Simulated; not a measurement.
Rows from a G0W0 calculation on Bi2Te2PbS2 (R-3m) (G0W0 on PBE with a share 0.2 of exact exchange, plane waves, PAW; PAW set soft_1; 4×4×4 mesh, 887 empty bands, screening to 150 eV, PAW set soft_1 files), in eV. Spin-orbit coupling is left out.

| row | Σx | Σc | Vxc | Z |
| --- | --- | --- | --- | --- |
| A | -9.33 | -3.29 | -12.35 | 0.80 |
| B | -9.01 | -3.05 | -11.75 | 0.81 |
| C | -15.47 | 0.15 | -15.22 | 0.79 |
| D | -15.77 | 1.04 | -14.65 | 0.78 |

Which rows are filled states and which are empty ones, and how can one tell?

Filled: C and D. Empty: A and B. The sign of Σc tells: for a filled state bare exchange, which holds its interaction with itself, lies below Vxc (Σx − Vxc is -0.3 eV or lower here) and screening gives part back as a positive Σc. For an empty state Σx lies above Vxc (+2.7 eV or more) and the Coulomb hole leaves Σc negative.

Run time: 6.1 min on 1 × NVIDIA H100 80GB HBM3 (shared by up to 6 runs) with 2 threads of AMD EPYC 7R13 (Zen 3), shared host (G0W0, PBE-type hybrid, Bi2Te2PbS2, 7 atoms, k-mesh 4×4×4, cutoff 420 eV, 887 empty bands, screening cutoff 150 eV, contour deformation).

[Runs of the session that timed out or met a known fault of the program may be left out.]

[Cells called generated may have been cut or substituted from an entry of the Crystallography Open Database or the Materials Project.]

[Hosts, paths, dates, database ids (printed as entryN), source tags and the programs' standing remarks are cut or masked in the printed files.]
